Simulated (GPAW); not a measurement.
## Bands by layer and vacuum level of monolayer GaS, strain +5 %

Aim: the bands that angle-resolved photoemission would see on monolayer GaS, strain +5 %, and the vacuum level.

Method: DFT, PBEsol, PAW datasets of GPAW, plane waves, scalar-relativistic, in GPAW 26.7.0.

## Step 1: The structure

The cell holds 4 atoms: 2 S and 2 Ga. Cell: a = 3.764 Å, b = 3.764 Å, c = 19.650 Å, α = 90.0°, β = 90.0°, γ = 120.0°. It derives from GaS. How the cell was made: sheets cut from a layered crystal; 1 sheet; biaxial strain (%): 5. Regions: L1, 1 atom (1 S); L2, 1 atom (1 Ga); L3, 1 atom (1 Ga); rest, 1 atom (1 S). Vacuum lies along c.

Coordinates:

```xyz
4
Lattice="3.7643 0.0000 0.0000 -1.8821 3.2599 0.0000 0.0000 0.0000 19.6500" Properties=species:S:1:pos:R:3
S     1.8821    1.0866   12.1500
Ga    0.0000    2.1733   11.0650
Ga    0.0000    2.1733    8.5850
S     1.8821    1.0866    7.5000
```

## Step 2: Relaxation

The cut or typed positions aren't at rest, and spectra shift with geometry, so the relaxation comes first.

Input file run.py:

```python
import json
import numpy as np
from ase import Atoms
from ase.parallel import paropen
from gpaw import GPAW, PW, FermiDirac, Mixer, MixerDif, setup_paths
from ase.constraints import FixAtoms
from ase.optimize import BFGS

setup_paths.insert(0, '.')
atoms = Atoms(['S', 'Ga', 'Ga', 'S'],
              cell=[[3.76425, 0.0, 0.0], [-1.882125, 3.259936, 0.0], [0.0, 0.0, 19.65]],
              scaled_positions=[[0.666667, 0.333333, 0.618321], [0.333333, 0.666667, 0.563104], [0.333333, 0.666667, 0.436896], [0.666667, 0.333333, 0.381679]],
              pbc=(True, True, True))
params = dict(mode=PW(420),
              xc='PBEsol',
              kpts={'size': (6, 6, 1), 'gamma': True},
              occupations=FermiDirac(0.02),
              nbands=-8,
              maxiter=200,
              txt='gs.txt',
              mixer=Mixer(0.05, 8, 80))
atoms.calc = calc = GPAW(**params)
opt = BFGS(atoms, trajectory='relax.traj', logfile='relax.log')
done = opt.run(fmax=0.03, steps=45)
atoms.get_potential_energy()
ef = calc.get_fermi_level()
nk, ns = len(calc.get_ibz_k_points()), calc.get_number_of_spins()
out = dict(free=atoms.get_potential_energy(force_consistent=True), ef=ef, nel=calc.get_number_of_electrons(), cell=atoms.cell[:], frac=atoms.get_scaled_positions(wrap=False),
           eig=[[calc.get_eigenvalues(k, s) for k in range(nk)] for s in range(ns)], forces=atoms.get_forces(apply_constraint=False), done=bool(done))
out['v'] = calc.get_electrostatic_potential().mean(axis=(0, 1))
with paropen('out.json', 'w') as f:
    json.dump(out, f, default=lambda a: a.tolist())
```

Run with:

```console
$ gpaw-setup -f PBEsol S > setup.log
$ gpaw-setup -f PBEsol Ga > setup.log
$ OMP_NUM_THREADS=1 mpirun -n 2 gpaw python run.py > run.log
```

Numbers of over 12 decimals in the logs are rounded to 6 here.

Output:

```text
__  _  _
 | _ |_)|_||  |
 |__||  | ||/\| - 26.7.0

units:  Angstrom and eV
cores:  2
OpenMP: True

Versions:

Paths:
        _gpaw.cpython-312-x86_64-linux-gnu.so

Git-hashes:

OMP_NUM_THREADS: 1

Environment variables:
  GPAW_CPUPY:          False
  GPAW_DEBUG:          False
  GPAW_MPI_BACKEND:    cgpaw
  GPAW_MPI_OPTIONS:    None
  GPAW_NO_C_EXTENSION: False
  GPAW_NO_GPU_MPI:     False
  GPAW_TRACE:          False
  GPAW_USE_GPUS:       False

Input parameters:
  mode=PW(ecut=420.0),
  kpts=MonkhorstPack(size=(6, 6, 1), gamma=True),
  maxiter=200,
  mixer=Pulay(name='pulay', nmaxold=8, beta=0.05, weight=80, sigma=0.015, g_ss=None),
  nbands=-8,
  occupations=Occupations(name='fermi-dirac', width=0.02, fixmagmom=False),
  xc=XC(name='PBEsol')

Diagonalizing LCAO Hamiltonian
Converting LCAO to pw mode

           S
        Ga

        Ga

           S

Atoms  # Å, Bohr magnetons
|   | symbol |         x |        y |         z |    initial magnetic moments |
|---|--------|-----------|----------|-----------|-----------------------------|
| 0 |      S |  1.882127 | 1.086644 | 12.150008 | ( 0.0000,  0.0000,  0.0000) |
| 1 |     Ga | -0.000002 | 2.173292 | 11.064994 | ( 0.0000,  0.0000,  0.0000) |
| 2 |     Ga | -0.000002 | 2.173292 |  8.585006 | ( 0.0000,  0.0000,  0.0000) |
| 3 |      S |  1.882127 | 1.086644 |  7.499992 | ( 0.0000,  0.0000,  0.0000) |

Unit cell  # Å
| periodic |         x |        y |         z |   lengths |     angles |
|----------|-----------|----------|-----------|-----------|------------|
|      yes |  3.764250 | 0.000000 |  0.000000 |  3.764250 |  90.000000 |
|      yes | -1.882125 | 3.259936 |  0.000000 |  3.764250 |  90.000000 |
|      yes |  0.000000 | 0.000000 | 19.650000 | 19.650000 | 120.000001 |

Number of symmetries: 2
Symmetry operations  # r_c * U_cc + t_c -> r_c
|   | kind |            matrix            |
|---|------|------------------------------|
| 0 |  E   |  1, 0, 0,  0, 1, 0,  0, 0, 1 |
| 1 |  σ   |  1, 0, 0,  0, 1, 0,  0, 0,-1 |

BZ-sampling:
  Number of BZ points: 36
  Number of IBZ points: 20

  Monkhorst-Pack size: [6, 6, 1]
  Monkhorst-Pack shift: [0.083333, 0.083333, 0.0]

K-points  # in reciprocal-cell coordinates
|     |                                coordinates |     weight |
|-----|--------------------------------------------|------------|
|   0 | (  0.00000000,   0.00000000,   0.00000000) | 0.02777778 |
|   1 | (  0.00000000,   0.16666667,   0.00000000) | 0.05555556 |
|   2 | (  0.00000000,   0.33333333,   0.00000000) | 0.05555556 |
|   3 | (  0.00000000,   0.50000000,   0.00000000) | 0.02777778 |
|   4 | (  0.16666667,  -0.33333333,   0.00000000) | 0.05555556 |
|   5 | (  0.16666667,  -0.16666667,   0.00000000) | 0.05555556 |
|   6 | (  0.16666667,   0.00000000,   0.00000000) | 0.05555556 |
|   7 | (  0.16666667,   0.16666667,   0.00000000) | 0.05555556 |
|   8 | (  0.16666667,   0.33333333,   0.00000000) | 0.05555556 |
|   9 | (  0.16666667,   0.50000000,   0.00000000) | 0.05555556 |
| ... |                                            |            |
|  19 | (  0.50000000,   0.50000000,   0.00000000) | 0.02777778 |

Plane wave coefficients: 4721
Cutoff: 420.0 eV

Spin-components: 1 (collinear spins)
Bands:           17
Projectors:      20
Spin-degeneracy: 2
Datatype:        complex128

  Storage: CPU
  Wave functions: 25_682_240 bytes (12_841_120 per core)
  Projectors: 34_746_560 bytes (17_373_280 per core)

Parallelization:
  kpt:    2
  domain: 1
  band:   1

Density:
  Valence electrons: 18.0
  Components: 1
  Grid points: [18 18 96]
  Charge: 0.0  # |e|

Potential:
  Grid points: [18 18 96]

species:
  S:
    name:    Sulfur
    Z:       16.0
    valence: 6
    core:    10
    charge:  0.0  # [|e|]
    compensation charges:
      type: gauss
      rc: 0.24  # [Å]
      lmax: 2
    cutoffs:
      filter: 1.77  # [Å]
      core: 1.66  # [Å]
    projectors
    | kind |    occ | energy [eV] | rcut [Å] |
    |------|--------|-------------|----------|
    |   3s |  2.000 |     -17.192 |    0.974 |
    |   3p |  4.000 |      -6.978 |    0.979 |
    |    s |        |      10.020 |    0.974 |
    |    p |        |      20.234 |    0.979 |
    |    d |        |       0.000 |    0.900 |

    Using partial waves for S as LCAO basis

  Ga:
    name:    Gallium
    Z:       31.0
    valence: 3
    core:    28
    charge:  0.0  # [|e|]
    compensation charges:
      type: gauss
      rc: 0.37  # [Å]
      lmax: 2
    cutoffs:
      filter: 2.06  # [Å]
      core: 4.17  # [Å]
    projectors
    | kind |    occ | energy [eV] | rcut [Å] |
    |------|--------|-------------|----------|
    |   4s |  2.000 |      -8.959 |    1.164 |
    |   4p |  1.000 |      -2.572 |    1.164 |
    |    s |        |      18.252 |    1.164 |
    |    p |        |      24.640 |    1.164 |
    |    d |        |       0.000 |    1.164 |

    Using partial waves for Ga as LCAO basis

Reference energy: -127369.269447  # eV

eigensolver:
  PPCG
  Converge bands: occupied
  niter=2

density mixing:
  Pulay-Mixer
  Linear mixing parameters: 0.05
  Old densities: 8
  Fourier metric: weight=80, sigma=0.015

occupation numbers:
  Fermi-Dirac:
    width: 0.0200  # eV

poisson solver:
  ecut: 3360.0  # eV

xc functional:
  name: PBEsol with 2 nearest neighbor stencil

Initialization done in: 3.748 s

convergence criteria:
- Maximum [total energy] change in last 3 cyles: 0.0005 eV / valence electron
- Maximum integral of absolute [dens]ity change: 0.0001 electrons / valence electron
- Maximum integral of absolute [eigenst]ate change: 4e-08 eV^2 / valence electron
maximum number of iterations: 200

SCF iterations
|iter     |     time |      energy | eigst |  dens |
|---------|----------|-------------|-------|-------|
|iter:   1|          |  -18.111328 | -0.33 |       |
|iter:   2|          |  -18.038472 | -1.78 | -0.92 |
|iter:   3|          |  -17.798164 | -2.10 | -0.96 |
|iter:   4|          |  -17.770786 | -2.92 | -1.18 |
|iter:   5|          |  -17.741532 | -2.37 | -1.28 |
|iter:   6|          |  -17.753775 | -2.69 | -1.65 |
|iter:   7|          |  -17.734737 | -3.02 | -1.76 |
|iter:   8|          |  -17.734780 | -4.59 | -2.60 |
|iter:   9|          |  -17.734805c| -4.83 | -2.59 |
|iter:  10|          |  -17.734656c| -4.76 | -2.71 |
|iter:  11|          |  -17.734646c| -6.03 | -3.11 |
|iter:  12|          |  -17.734639c| -5.50 | -3.25 |
|iter:  13|          |  -17.734637c| -7.15 | -3.76 |
|iter:  14|          |  -17.734637c| -7.52c| -3.81 |
|iter:  15|          |  -17.734638c| -7.66c| -3.82 |
|iter:  16|          |  -17.734638c| -7.61c| -4.46c|

[...]
- Maximum integral of absolute [dens]ity change: 0.0001 electrons / valence electron
- Maximum integral of absolute [eigenst]ate change: 4e-08 eV^2 / valence electron
maximum number of iterations: 200

SCF iterations
|iter     |     time |      energy | eigst |  dens |
|---------|----------|-------------|-------|-------|
|iter:   1|          |  -17.833292 | -2.22 |       |
|iter:   2|          |  -17.819243 | -3.88 | -1.79 |
|iter:   3|          |  -17.787867 | -2.65 | -1.88 |
|iter:   4|          |  -17.786756 | -4.34 | -2.36 |
[...]
|iter:  12|          |  -17.779460c| -7.56c| -4.12c|

Converged in 12 steps
SCF loop duration: 18.071 s (1.506 s/step)
Energy contributions relative to reference atoms: (reference = -127369.269447)

Energy contributions:
  Kinetic:          23.884854
  Coulomb:         -22.745192
  Zero:              0.126683
  External:          0.000000
  Xc:              -19.045806
  Entropy:          -0.000000
  Spinorbit:         0.000000
  ----------------------------
  Free energy:     -17.779460
  Extrapolated:    -17.779460

dipole moment: (-1.019154, 0.588322, -0.000367)  # |e|*Ang

Fermi level: -1.401
Eigenvalues  # (at kpt = [0.000, 0.000, 0.000])
| band index |      eig [eV] | occ [0-2] |
|------------|---------------|-----------|
[...]
Gap: 1.457 eV
Transition (v -> c):
  (s=0, k=6, n=8, [0.17, 0.00, 0.00]) -> (s=0, k=0, n=9, [0.00, 0.00, 0.00])
Direct/indirect transitions are different
Direct gap: 1.601 eV
Transition at: (s=0, k=0, n=8, [0.00, 0.00, 0.00])

Forces  # eV/Ang
|        x |       y |        z |
|----------|---------|----------|
[...]
Force computation time: 0.149  # s

           S
        Ga

        Ga
           S

Atoms  # Å, Bohr magnetons
|   | symbol |        x |        y |         z |    initial magnetic moments |
|---|--------|----------|----------|-----------|-----------------------------|
| 0 |      S | 1.882118 | 1.086645 | 12.054105 | ( 0.0000,  0.0000,  0.0000) |
| 1 |     Ga | 0.000001 | 2.173290 | 11.048554 | ( 0.0000,  0.0000,  0.0000) |
| 2 |     Ga | 0.000001 | 2.173290 |  8.601446 | ( 0.0000,  0.0000,  0.0000) |
| 3 |      S | 1.882118 | 1.086645 |  7.595895 | ( 0.0000,  0.0000,  0.0000) |

Unit cell  # Å
| periodic |         x |        y |         z |   lengths |     angles |
|----------|-----------|----------|-----------|-----------|------------|
|      yes |  3.764250 | 0.000000 |  0.000000 |  3.764250 |  90.000000 |
|      yes | -1.882125 | 3.259936 |  0.000000 |  3.764250 |  90.000000 |
|      yes |  0.000000 | 0.000000 | 19.650000 | 19.650000 | 120.000001 |

Initialization done in: 0.350 s

convergence criteria:
- Maximum [total energy] change in last 3 cyles: 0.0005 eV / valence electron
- Maximum integral of absolute [dens]ity change: 0.0001 electrons / valence electron
- Maximum integral of absolute [eigenst]ate change: 4e-08 eV^2 / valence electron
maximum number of iterations: 200

SCF iterations
|iter     |     time |      energy | eigst |  dens |
|---------|----------|-------------|-------|-------|
|iter:   1|          |  -17.790832 | -2.93 |       |
|iter:   2|          |  -17.788164 | -4.56 | -2.16 |
[...]
|iter:   9|          |  -17.781045c| -5.96 | -3.42 |
|iter:  10|          |  -17.781045c| -7.54c| -4.28c|

Converged in 10 steps
SCF loop duration: 12.783 s (1.278 s/step)
Energy contributions relative to reference atoms: (reference = -127369.269447)

Energy contributions:
  Kinetic:          25.070762
  Coulomb:         -23.752947
  Zero:              0.126887
  External:          0.000000
  Xc:              -19.225747
  Entropy:          -0.000000
  Spinorbit:         0.000000
  ----------------------------
  Free energy:     -17.781045
  Extrapolated:    -17.781045

dipole moment: (-1.018477, 0.587882, -0.000497)  # |e|*Ang

Fermi level: -1.401
Eigenvalues  # (at kpt = [0.000, 0.000, 0.000])
| band index |      eig [eV] | occ [0-2] |
|------------|---------------|-----------|
[...]
Gap: 1.468 eV
Transition (v -> c):
  (s=0, k=6, n=8, [0.17, 0.00, 0.00]) -> (s=0, k=0, n=9, [0.00, 0.00, 0.00])
Direct/indirect transitions are different
Direct gap: 1.612 eV
Transition at: (s=0, k=0, n=8, [0.00, 0.00, 0.00])

Forces  # eV/Ang
|        x |        y |        z |
|----------|----------|----------|
|  0.00021 | -0.00001 |  0.03566 |  # S    0
| -0.00006 |  0.00000 | -0.01818 |  # Ga   1
| -0.00006 |  0.00000 |  0.01818 |  # Ga   2
|  0.00021 | -0.00001 | -0.03566 |  # S    3

Force computation time: 0.139  # s

           S
        Ga

        Ga
           S

Atoms  # Å, Bohr magnetons
|   | symbol |        x |        y |         z |    initial magnetic moments |
|---|--------|----------|----------|-----------|-----------------------------|
| 0 |      S | 1.882121 | 1.086645 | 12.058414 | ( 0.0000,  0.0000,  0.0000) |
| 1 |     Ga | 0.000001 | 2.173290 | 11.049653 | ( 0.0000,  0.0000,  0.0000) |
| 2 |     Ga | 0.000001 | 2.173290 |  8.600347 | ( 0.0000,  0.0000,  0.0000) |
| 3 |      S | 1.882121 | 1.086645 |  7.591586 | ( 0.0000,  0.0000,  0.0000) |

Unit cell  # Å
| periodic |         x |        y |         z |   lengths |     angles |
|----------|-----------|----------|-----------|-----------|------------|
|      yes |  3.764250 | 0.000000 |  0.000000 |  3.764250 |  90.000000 |
|      yes | -1.882125 | 3.259936 |  0.000000 |  3.764250 |  90.000000 |
|      yes |  0.000000 | 0.000000 | 19.650000 | 19.650000 | 120.000001 |

Initialization done in: 0.336 s

convergence criteria:
- Maximum [total energy] change in last 3 cyles: 0.0005 eV / valence electron
- Maximum integral of absolute [dens]ity change: 0.0001 electrons / valence electron
- Maximum integral of absolute [eigenst]ate change: 4e-08 eV^2 / valence electron
maximum number of iterations: 200

SCF iterations
|iter     |     time |      energy | eigst |  dens |
|---------|----------|-------------|-------|-------|
|iter:   1|          |  -17.781801c| -4.09 |       |
|iter:   2|          |  -17.781645c| -5.75 | -2.76 |
|iter:   3|          |  -17.781260c| -4.61 | -2.84 |
|iter:   4|          |  -17.781240c| -6.28 | -3.26 |
|iter:   5|          |  -17.781154c| -5.49 | -3.41 |
|iter:   6|          |  -17.781146c| -5.96 | -3.48 |
|iter:   7|          |  -17.781143c| -7.13 | -3.92 |
|iter:   8|          |  -17.781142c| -7.03 | -3.93 |
|iter:   9|          |  -17.781142c| -7.86c| -4.88c|

Converged in 9 steps
SCF loop duration: 10.964 s (1.218 s/step)
Energy contributions relative to reference atoms: (reference = -127369.269447)

Energy contributions:
  Kinetic:          24.691779
  Coulomb:         -23.435062
  Zero:              0.127585
  External:          0.000000
  Xc:              -19.165444
  Entropy:          -0.000000
  Spinorbit:         0.000000
  ----------------------------
  Free energy:     -17.781142
  Extrapolated:    -17.781142

dipole moment: (-1.017785, 0.587558, -0.000192)  # |e|*Ang

Fermi level: -1.461
Eigenvalues  # (at kpt = [0.000, 0.000, 0.000])
| band index |      eig [eV] | occ [0-2] |
|------------|---------------|-----------|
[...]
|          9 |        -0.987 |     0.000 |
|         10 |         0.203 |     0.000 |
|         11 |         2.073 |     0.000 |
|         12 |         2.073 |     0.000 |
|         13 |         3.195 |     0.000 |
|         14 |         3.332 |     0.000 |
|         15 |         3.358 |     0.000 |
|         16 |         4.242 |     0.000 |

Gap: 1.477 eV
Transition (v -> c):
  (s=0, k=6, n=8, [0.17, 0.00, 0.00]) -> (s=0, k=0, n=9, [0.00, 0.00, 0.00])
Direct/indirect transitions are different
Direct gap: 1.619 eV
Transition at: (s=0, k=0, n=8, [0.00, 0.00, 0.00])

Forces  # eV/Ang
|        x |        y |        z |
|----------|----------|----------|
| -0.00001 | -0.00000 |  0.00121 |  # S    0
| -0.00002 |  0.00000 | -0.00885 |  # Ga   1
| -0.00002 |  0.00000 |  0.00885 |  # Ga   2
| -0.00001 | -0.00000 | -0.00121 |  # S    3

Force computation time: 0.148  # s
```

Run time: 1.9 min. Hardware: 2 MPI ranks of Intel Xeon at 2.80GHz (Skylake/Cascade Lake), shared host.

Step by step:

```tsv
step	energy less that of the first step (eV)	largest force (eV/Å)
1	0.0000	0.5664
2	-0.0111	0.4749
3	-0.0291	0.2637
4	-0.0319	0.2805
5	-0.0448	0.1500
6	-0.0464	0.0357
7	-0.0465	0.0088
```

The atoms that moved most (Å):

```tsv
atom	dx	dy	dz	length
S1	0.000	0.000	-0.092	0.092
S4	0.000	0.000	0.092	0.092
Ga2	0.000	0.000	-0.015	0.015
Ga3	0.000	0.000	0.015	0.015
```

Final coordinates:

```xyz
4
Lattice="3.7643 0.0000 0.0000 -1.8821 3.2599 0.0000 0.0000 0.0000 19.6500" Properties=species:S:1:pos:R:3
S     1.8821    1.0866   12.0584
Ga    0.0000    2.1733   11.0497
Ga    0.0000    2.1733    8.6003
S     1.8821    1.0866    7.5916
```

Numbers from this step:

- free energy: -17.78 eV
- Fermi energy: -1.461 eV
- gap on the k-mesh: 1.477 eV
- ionisation potential, upper face: 6.076 eV
- upper vacuum level less the lowest empty level (Kohn–Sham affinity): 4.599 eV
- ionisation potential, lower face: 6.076 eV

The relaxation ends 12 meV an atom lower, with a reported largest force of 0.0088 eV/Å.

[end of part 1 of 3]

[Logs are printed without paths, hosts, clocks, repeated set-up lines and the standing remarks that a program may print on its own settings, such as how far it seeks lower states.]

[Hosts, paths, dates, database ids (printed as entryN), source tags and the programs' standing remarks are cut or masked in the printed files.]

[Maps of the electrostatic potential energy from the unnamed code leave out the sawtooth potential of an applied field or a dipole correction, so their vacuum need not be flat; work functions include it.]
